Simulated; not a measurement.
# B: the host for defect calculations, part 2 of 2

Aim: the runs on the perfect crystal B that a defect calculation needs first.

Plane-wave PAW DFT, LDA; single point of the defect-free supercell (the session's first sound run).

So far: The structure; Defect free supercell on its symmetric sites.

### Step 3. Defect free supercell relaxed from displaced atoms

This step: plane-wave PAW DFT, LDA; relaxation of the defect-free supercell from random displacements, a test of the host's stability.

Contents of pristine.rattled/input.yaml:

```yaml
crystal:
  lattice:
    - [4.8408854939, 2.794886543, 8.26279513]
    - [-4.8408854939, 2.794886543, 8.26279513]
    - [0.0, -5.589773086, 8.26279513]
  atoms:
    - { symbol: B, position: [0.0052354594, 0.327151898, 0.0052354594] }
    - { symbol: B, position: [0.0052354594, 0.0052354594, 0.327151898] }
    - { symbol: B, position: [0.327151898, 0.0052354594, 0.0052354594] }
    - { symbol: B, position: [0.172848102, 0.4947645406, 0.4947645406] }
    - { symbol: B, position: [0.4947645406, 0.172848102, 0.4947645406] }
    - { symbol: B, position: [0.4947645406, 0.4947645406, 0.172848102] }
    - { symbol: B, position: [0.1107398492, 0.314991384, 0.1107398492] }
    - { symbol: B, position: [0.1107398492, 0.1107398492, 0.314991384] }
    - { symbol: B, position: [0.314991384, 0.1107398492, 0.1107398492] }
    - { symbol: B, position: [0.185008616, 0.3892601508, 0.3892601508] }
    - { symbol: B, position: [0.3892601508, 0.185008616, 0.3892601508] }
    - { symbol: B, position: [0.3892601508, 0.3892601508, 0.185008616] }
    - { symbol: B, position: [0.0052354594, 0.327151898, 0.5052354594] }
    - { symbol: B, position: [0.0052354594, 0.0052354594, 0.827151898] }
    - { symbol: B, position: [0.327151898, 0.0052354594, 0.5052354594] }
    - { symbol: B, position: [0.172848102, 0.4947645406, 0.9947645406] }
    - { symbol: B, position: [0.4947645406, 0.172848102, 0.9947645406] }
    - { symbol: B, position: [0.4947645406, 0.4947645406, 0.672848102] }
    - { symbol: B, position: [0.1107398492, 0.314991384, 0.6107398492] }
    - { symbol: B, position: [0.1107398492, 0.1107398492, 0.814991384] }
    - { symbol: B, position: [0.314991384, 0.1107398492, 0.6107398492] }
    - { symbol: B, position: [0.185008616, 0.3892601508, 0.8892601508] }
    - { symbol: B, position: [0.3892601508, 0.185008616, 0.8892601508] }
    - { symbol: B, position: [0.3892601508, 0.3892601508, 0.685008616] }
    - { symbol: B, position: [0.0052354594, 0.827151898, 0.0052354594] }
    - { symbol: B, position: [0.0052354594, 0.5052354594, 0.327151898] }
    - { symbol: B, position: [0.327151898, 0.5052354594, 0.0052354594] }
    - { symbol: B, position: [0.172848102, 0.9947645406, 0.4947645406] }
    - { symbol: B, position: [0.4947645406, 0.672848102, 0.4947645406] }
    - { symbol: B, position: [0.4947645406, 0.9947645406, 0.172848102] }
[... 60 atom lines left out ...]
    - { symbol: B, position: [0.6107398492, 0.814991384, 0.6107398492] }
    - { symbol: B, position: [0.6107398492, 0.6107398492, 0.814991384] }
    - { symbol: B, position: [0.814991384, 0.6107398492, 0.6107398492] }
    - { symbol: B, position: [0.685008616, 0.8892601508, 0.8892601508] }
    - { symbol: B, position: [0.8892601508, 0.685008616, 0.8892601508] }
    - { symbol: B, position: [0.8892601508, 0.8892601508, 0.685008616] }
basis:
  ecutwfc: 420
  xc_grid: 2
hamiltonian:
  xc: lda
kpoints:
  mp_grid: { grid: [1, 1, 1], shift: [0.25, 0.25, 0.25] }
scf:
  occupations: { method: fermi_dirac, width: 0.01 }
  max_iter: 80
output:
  forces: true
relax:
  f_tol: 0.01
  max_steps: 120
  random_displacement: { amplitude: 0.08, seed: 2177 }
```

Launch:

```bash
> dft run input.yaml --threads 4 --pin off --max-ram 15073MiB --backend cpu --events-out ev --progress --plain --runs-dir out
```

Numbers of over 12 decimals in the logs are rounded to 6 here.

The program printed:

```text
[... repeated set-up lines and file paths are left out, and long positions are rounded to six places ...]
[...]
Crystal: 96 atoms, lattice volume = 670.760 Å³
Basis set: ecut = 420 eV, 13155 PW (Γ), exchange–correlation on 144×144×144 points (8 copies of the dense FFT grid, shifted against one another)
Bands: 240, of which v1, the nominal top of the filled ones, is band 144 counted from 1 (143 counted from 0)
Symmetry: 1 space group operations
k-points: 1
[...]
SCF iter   1: F=—  HF=-14370.760428 eV  |F-HF|=—  |Δ(HF+E_count)|=         —  Δρ=9.47e-3  dr2=5.08e-1  ethr=1.77e-3  ⟨swp⟩=7.0  Hψ=986  notcnv=0  defer=78
[...]
SCF iter   6: F=-14370.540550 eV  HF=-14370.540550 eV  |F-HF|=7.47e-7  |Δ(HF+E_count)|=   7.99e-6  Δρ=1.20e-5  dr2=1.78e-6  ethr=8.68e-10  ⟨swp⟩=4.0  Hψ=686  notcnv=0
SCF 1 converged in 6 iterations: F = -14370.540550 eV  dr2 = 1.78e-6
[...]
relax step   1: F+E_penalty+E_count = -14370.54054951 eV  Δ(F+E_penalty+E_count) = +0.000e0 eV  max|allowed force component| = 3.556e0 eV/Å  Δτ_max = 0.0000 Å  (6 SCF iters, dr2 threshold 2.50e-6 eV, accepted)
[... the SCF cycles and remarks between the steps are left out from here to the last step ...]
relax step   2: F+E_penalty+E_count = -14375.44449484 eV  Δ(F+E_penalty+E_count) = -4.904e0 eV  max|allowed force component| = 1.821e0 eV/Å  Δτ_max = 0.0647 Å  (5 SCF iters, dr2 threshold 1.00e-4 eV, accepted)
relax step   3: F+E_penalty+E_count = -14377.44834845 eV  Δ(F+E_penalty+E_count) = -2.004e0 eV  max|allowed force component| = 1.882e-1 eV/Å  Δτ_max = 0.0744 Å  (5 SCF iters, dr2 threshold 1.00e-4 eV, accepted)
relax step   4: F+E_penalty+E_count = -14377.47107450 eV  Δ(F+E_penalty+E_count) = -2.273e-2 eV  max|allowed force component| = 2.916e-2 eV/Å  Δτ_max = 0.0181 Å  (5 SCF iters, dr2 threshold 2.21e-6 eV, accepted)
SCF iter   1: F=—  HF=-14377.472245 eV  |F-HF|=—  |Δ(HF+E_count)|=         —  Δρ=4.97e-4  dr2=1.35e-3  ethr=7.20e-6  ⟨swp⟩=2.0  Hψ=435  notcnv=0  defer=89
[...]
SCF iter   5: F=-14377.472064 eV  HF=-14377.472064 eV  |F-HF|=1.09e-8  |Δ(HF+E_count)|=   2.35e-8  Δρ=1.69e-6  dr2=2.24e-8  ethr=3.47e-11  ⟨swp⟩=4.0  Hψ=675  notcnv=0
SCF 5 converged in 5 iterations: F = -14377.472064 eV  dr2 = 2.24e-8
relax step   5: F+E_penalty+E_count = -14377.47206377 eV  Δ(F+E_penalty+E_count) = -9.893e-4 eV  max|allowed force component| = 8.515e-3 eV/Å  Δτ_max = 0.0049 Å  (5 SCF iters, accepted)
SCF converged after 5 iterations
Free energy (F): -14377.472064 eV
[...]
Internal energy: -14377.472064 eV  (E = F + TS)
E sigma→0 (E₀):  -14377.472064 eV
Fermi energy:    9.988067 eV
[...]
--- Forces (eV/Å), atoms counted from 1 ---
  atom   1  B     -0.00462470    -0.00481948     0.00064993
  atom   2  B     -0.00315820    -0.00135443     0.00043653
  atom   3  B     -0.00299134     0.00111108    -0.00070306
  atom   4  B     -0.00243535    -0.00275769    -0.00331090
  atom   5  B     -0.00203879    -0.00171867    -0.00209572
  atom   6  B     -0.00232879    -0.00131049     0.00023891
  atom   7  B     -0.00177255    -0.00814363     0.00275922
  atom   8  B     -0.00544963    -0.00181709     0.00218224
  atom   9  B     -0.00088184    -0.00123005     0.00077688
  atom  10  B     -0.00053780    -0.00572888    -0.00202709
  atom  11  B     -0.00830204    -0.00306062    -0.00129448
  atom  12  B     -0.00449725    -0.00133496    -0.00066454
  atom  13  B      0.00248236    -0.00117765    -0.00006263
  atom  14  B     -0.00069111     0.00166552     0.00011953
  atom  15  B      0.00383486     0.00043727     0.00070435
  atom  16  B      0.00080470    -0.00262696    -0.00051728
  atom  17  B     -0.00167423     0.00386432    -0.00154701
  atom  18  B      0.00271699    -0.00005693    -0.00135161
  atom  19  B      0.00317951    -0.00458601    -0.00059204
  atom  20  B      0.00851550     0.00289782     0.00411252
  atom  21  B      0.00376457     0.00027799     0.00319273
  atom  22  B     -0.00143128     0.00229230    -0.00032618
  atom  23  B     -0.00575552    -0.00207169     0.00022525
  atom  24  B      0.00218367    -0.00068802     0.00238505
  atom  25  B      0.00141455     0.00427337     0.00172682
  atom  26  B      0.00579870     0.00256217    -0.00295015
  atom  27  B      0.00026224     0.00103842     0.00114722
  atom  28  B      0.00158719     0.00444685    -0.00118691
  atom  29  B      0.00296070    -0.00033556    -0.00170010
  atom  30  B      0.00287334     0.00474336     0.00186889
  atom  31  B      0.00003192     0.00014793     0.00171564
  atom  32  B     -0.00165247     0.00222552     0.00067370
  atom  33  B     -0.00191290    -0.00214981    -0.00097123
  atom  34  B      0.00177368     0.00651211    -0.00166258
  atom  35  B      0.00487180     0.00502905    -0.00181178
  atom  36  B     -0.00106780    -0.00008031    -0.00341428
  atom  37  B     -0.00260909     0.00025659    -0.00074060
  atom  38  B      0.00181435     0.00018882    -0.00125196
  atom  39  B      0.00002990     0.00059317     0.00120462
  atom  40  B     -0.00138195     0.00104377    -0.00060444
  atom  41  B      0.00099359    -0.00201253     0.00060873
  atom  42  B     -0.00021027    -0.00435491    -0.00226613
  atom  43  B      0.00204995     0.00455565     0.00323735
  atom  44  B     -0.00001367     0.00173370    -0.00011066
  atom  45  B     -0.00364366     0.00321775     0.00328812
  atom  46  B      0.00403223    -0.00283618     0.00231907
  atom  47  B      0.00069069     0.00228871    -0.00160659
  atom  48  B      0.00328315    -0.00292412    -0.00014654
  atom  49  B      0.00084448     0.00157847    -0.00138970
  atom  50  B      0.00060093     0.00312265     0.00174242
  atom  51  B     -0.00039771    -0.00032110    -0.00018930
  atom  52  B     -0.00049996     0.00375349    -0.00215924
  atom  53  B      0.00254664    -0.00054117    -0.00073192
  atom  54  B     -0.00061738     0.00031744    -0.00183672
  atom  55  B     -0.00350759    -0.00323299     0.00251880
  atom  56  B     -0.00017584     0.00340047     0.00109984
  atom  57  B     -0.00220473     0.00123018    -0.00241246
  atom  58  B      0.00397075    -0.00133132    -0.00271259
  atom  59  B     -0.00300495    -0.00577692     0.00025786
  atom  60  B     -0.00099057    -0.00107694     0.00123387
  atom  61  B     -0.00231472    -0.00047234    -0.00010114
  atom  62  B     -0.00270091    -0.00425442     0.00184538
  atom  63  B     -0.00112888    -0.00469819     0.00076343
  atom  64  B      0.00256544    -0.00166943    -0.00203470
  atom  65  B     -0.00317774    -0.00389724    -0.00137764
  atom  66  B     -0.00538576     0.00050854    -0.00107943
  atom  67  B     -0.00419049    -0.00655316     0.00340890
  atom  68  B      0.00201445    -0.00490547     0.00468478
  atom  69  B     -0.00193273    -0.00150380     0.00214776
  atom  70  B      0.00148953     0.00016792     0.00121428
  atom  71  B     -0.00150925    -0.00035899    -0.00187669
  atom  72  B      0.00368688    -0.00118367     0.00095673
  atom  73  B     -0.00082423    -0.00226234     0.00081026
  atom  74  B     -0.00182918     0.00000785     0.00024995
  atom  75  B     -0.00100680     0.00235518    -0.00071849
  atom  76  B     -0.00336072     0.00072087     0.00090249
  atom  77  B     -0.00511992     0.00094195    -0.00038285
  atom  78  B      0.00316642    -0.00075195     0.00025550
  atom  79  B      0.00152212     0.00202651    -0.00284518
  atom  80  B     -0.00125433     0.00133014    -0.00001719
  atom  81  B     -0.00171612    -0.00099009     0.00176531
  atom  82  B     -0.00280752    -0.00019927    -0.00312020
  atom  83  B     -0.00198625     0.00138702     0.00001616
  atom  84  B     -0.00725918    -0.00123467    -0.00351871
  atom  85  B      0.00196276    -0.00051470     0.00106807
  atom  86  B      0.00389830     0.00005468    -0.00188719
  atom  87  B      0.00109421     0.00263266     0.00186010
  atom  88  B      0.00130928     0.00223293     0.00249790
  atom  89  B      0.00342125     0.00289464    -0.00133982
  atom  90  B      0.00283039     0.00161030    -0.00294718
  atom  91  B      0.00185527     0.00322274     0.00043731
  atom  92  B      0.00664089     0.00273668     0.00178485
  atom  93  B      0.00162951     0.00300933     0.00436968
  atom  94  B      0.00312924     0.00278534     0.00048909
  atom  95  B      0.00485817     0.00523008    -0.00086520
  atom  96  B      0.00498518     0.00024604    -0.00347702
  max |Σ_I F_I| component: 1.70e-5 eV/Å
--- Relaxed structure (5 steps of the walk, 5 accepted, 0 SCFs on fresh bases) ---
  F+E_penalty+E_count = -14377.47206377 eV   max|allowed force component| = 8.515e-3 eV/Å
  atoms:
    - { symbol: B, position: [0.005985, 0.325657, 0.006717] }
    - { symbol: B, position: [0.006012, 0.004599, 0.327750] }
    - { symbol: B, position: [0.326907, 0.004657, 0.006771] }
    - { symbol: B, position: [0.173611, 0.493334, 0.495432] }
    - { symbol: B, position: [0.494635, 0.172362, 0.495378] }
    - { symbol: B, position: [0.494595, 0.493336, 0.174449] }
    - { symbol: B, position: [0.110758, 0.314584, 0.111455] }
    - { symbol: B, position: [0.110797, 0.109340, 0.316663] }
    - { symbol: B, position: [0.315760, 0.109463, 0.111547] }
    - { symbol: B, position: [0.184698, 0.388620, 0.390611] }
    - { symbol: B, position: [0.389884, 0.183442, 0.390603] }
    - { symbol: B, position: [0.389835, 0.388535, 0.185570] }
    - { symbol: B, position: [0.005898, 0.325703, 0.506748] }
    - { symbol: B, position: [0.005817, 0.004718, 0.827803] }
    - { symbol: B, position: [0.326832, 0.004741, 0.506793] }
    - { symbol: B, position: [0.173570, 0.493401, 0.995410] }
    - { symbol: B, position: [0.494546, 0.172349, 0.995478] }
    - { symbol: B, position: [0.494533, 0.493329, 0.674494] }
    - { symbol: B, position: [0.110687, 0.314591, 0.611507] }
    - { symbol: B, position: [0.110581, 0.109508, 0.816664] }
    - { symbol: B, position: [0.315752, 0.109556, 0.611497] }
    - { symbol: B, position: [0.184695, 0.388622, 0.890617] }
    - { symbol: B, position: [0.389837, 0.183426, 0.890649] }
    - { symbol: B, position: [0.389815, 0.388505, 0.685563] }
    - { symbol: B, position: [0.005855, 0.825666, 0.006820] }
    - { symbol: B, position: [0.005852, 0.504749, 0.327775] }
    - { symbol: B, position: [0.326857, 0.504690, 0.006818] }
    - { symbol: B, position: [0.173529, 0.993313, 0.495550] }
    - { symbol: B, position: [0.494482, 0.672386, 0.495507] }
    - { symbol: B, position: [0.494493, 0.993338, 0.174511] }
    - { symbol: B, position: [0.110708, 0.814555, 0.111520] }
    - { symbol: B, position: [0.110664, 0.609476, 0.316678] }
    - { symbol: B, position: [0.315800, 0.609444, 0.111580] }
    - { symbol: B, position: [0.184668, 0.888460, 0.390835] }
    - { symbol: B, position: [0.389690, 0.683490, 0.390753] }
    - { symbol: B, position: [0.389782, 0.888570, 0.185568] }
    - { symbol: B, position: [0.005878, 0.825636, 0.506857] }
    - { symbol: B, position: [0.005872, 0.504730, 0.827766] }
    - { symbol: B, position: [0.326892, 0.504647, 0.506805] }
    - { symbol: B, position: [0.173606, 0.993331, 0.995406] }
    - { symbol: B, position: [0.494549, 0.672384, 0.995433] }
    - { symbol: B, position: [0.494560, 0.993398, 0.674427] }
    - { symbol: B, position: [0.110534, 0.814561, 0.611712] }
    - { symbol: B, position: [0.110606, 0.609526, 0.816676] }
    - { symbol: B, position: [0.315766, 0.609369, 0.611629] }
    - { symbol: B, position: [0.184639, 0.888616, 0.890614] }
    - { symbol: B, position: [0.389729, 0.683486, 0.890711] }
    - { symbol: B, position: [0.389706, 0.888680, 0.685558] }
    - { symbol: B, position: [0.505889, 0.325671, 0.006793] }
    - { symbol: B, position: [0.505890, 0.004642, 0.327796] }
    - { symbol: B, position: [0.826842, 0.004683, 0.006852] }
    - { symbol: B, position: [0.673541, 0.493370, 0.495478] }
    - { symbol: B, position: [0.994574, 0.172401, 0.495385] }
    - { symbol: B, position: [0.994579, 0.493322, 0.174478] }
    - { symbol: B, position: [0.610724, 0.314562, 0.111503] }
    - { symbol: B, position: [0.610731, 0.109373, 0.316668] }
    - { symbol: B, position: [0.815799, 0.109443, 0.111613] }
    - { symbol: B, position: [0.684665, 0.388664, 0.390629] }
    - { symbol: B, position: [0.889916, 0.183462, 0.390523] }
    - { symbol: B, position: [0.889852, 0.388494, 0.185566] }
    - { symbol: B, position: [0.505963, 0.325657, 0.506734] }
    - { symbol: B, position: [0.505945, 0.004671, 0.827732] }
    - { symbol: B, position: [0.826917, 0.004723, 0.506691] }
    - { symbol: B, position: [0.673580, 0.493378, 0.995410] }
    - { symbol: B, position: [0.994606, 0.172361, 0.995417] }
    - { symbol: B, position: [0.994591, 0.493300, 0.674479] }
    - { symbol: B, position: [0.610738, 0.314550, 0.611490] }
    - { symbol: B, position: [0.610682, 0.109456, 0.816647] }
    - { symbol: B, position: [0.815770, 0.109553, 0.611435] }
    - { symbol: B, position: [0.684651, 0.388615, 0.890635] }
    - { symbol: B, position: [0.889742, 0.183480, 0.890719] }
    - { symbol: B, position: [0.889772, 0.388579, 0.685558] }
    - { symbol: B, position: [0.505927, 0.825657, 0.006774] }
    - { symbol: B, position: [0.505891, 0.504721, 0.327756] }
    - { symbol: B, position: [0.826886, 0.504636, 0.006826] }
    - { symbol: B, position: [0.673615, 0.993288, 0.495445] }
    - { symbol: B, position: [0.994573, 0.672328, 0.495486] }
    - { symbol: B, position: [0.994606, 0.993333, 0.174447] }
    - { symbol: B, position: [0.610653, 0.814565, 0.111604] }
    - { symbol: B, position: [0.610611, 0.609521, 0.316694] }
    - { symbol: B, position: [0.815777, 0.609383, 0.111624] }
    - { symbol: B, position: [0.684691, 0.888492, 0.390732] }
    - { symbol: B, position: [0.889769, 0.683473, 0.390708] }
    - { symbol: B, position: [0.889854, 0.888535, 0.185582] }
    - { symbol: B, position: [0.505829, 0.825681, 0.506842] }
    - { symbol: B, position: [0.505843, 0.504730, 0.827779] }
    - { symbol: B, position: [0.826844, 0.504697, 0.506812] }
    - { symbol: B, position: [0.673547, 0.993330, 0.995495] }
    - { symbol: B, position: [0.994485, 0.672379, 0.995501] }
    - { symbol: B, position: [0.994442, 0.993441, 0.674494] }
    - { symbol: B, position: [0.610596, 0.814569, 0.611629] }
    - { symbol: B, position: [0.610595, 0.609523, 0.816662] }
    - { symbol: B, position: [0.815758, 0.609438, 0.611592] }
    - { symbol: B, position: [0.684676, 0.888562, 0.890698] }
    - { symbol: B, position: [0.889687, 0.683471, 0.890763] }
    - { symbol: B, position: [0.889666, 0.888695, 0.685575] }
```

The job ended after 29 s (4 threads of Arm Neoverse V1, shared host; peak memory 1.1 GiB).

Relaxation path:

| step | energy less that of the first step (eV) | largest force component (eV/Å) |
| --- | --- | --- |
| 1 | 0.0000 | 3.5557 |
| 2 | -4.9039 | 1.8208 |
| 3 | -6.9078 | 0.1882 |
| 4 | -6.9305 | 0.0292 |
| 5 | -6.9315 | 0.0085 |

The relaxation ends 72 meV an atom lower than the displaced start, with a largest force component of 0.0085 eV/Å.

### Step 4. Summary of results

```yaml
symmetric_supercell_less_the_displaced_and_relaxed_one: 0.053 eV
```

**Reading.** The energy fell by 6.932 eV from the randomly displaced start; against the sites as typed, B30 ends farthest off, by 0.01 Å, once the mean shift is taken out. The displaced cell ends lower than the symmetric single point but keeps its space group (within 0.06 Å): the coarse k-points move the atoms along free coordinates. At these k-points the unrelaxed cell is no safe reference for defect energies. All at zero temperature.

[Logs are printed without paths, hosts, clocks, repeated set-up lines and the standing remarks that a program may print on its own settings, such as how far it seeks lower states.]

[Hosts, paths, dates, database ids (printed as entryN), source tags and the programs' standing remarks are cut or masked in the printed files.]

[Runs of the host that timed out are not shown.]

[For some hosts the program warned that the k-mesh of the response run may be too coarse for force constants and the static dielectric constant; such warnings are not always shown.]
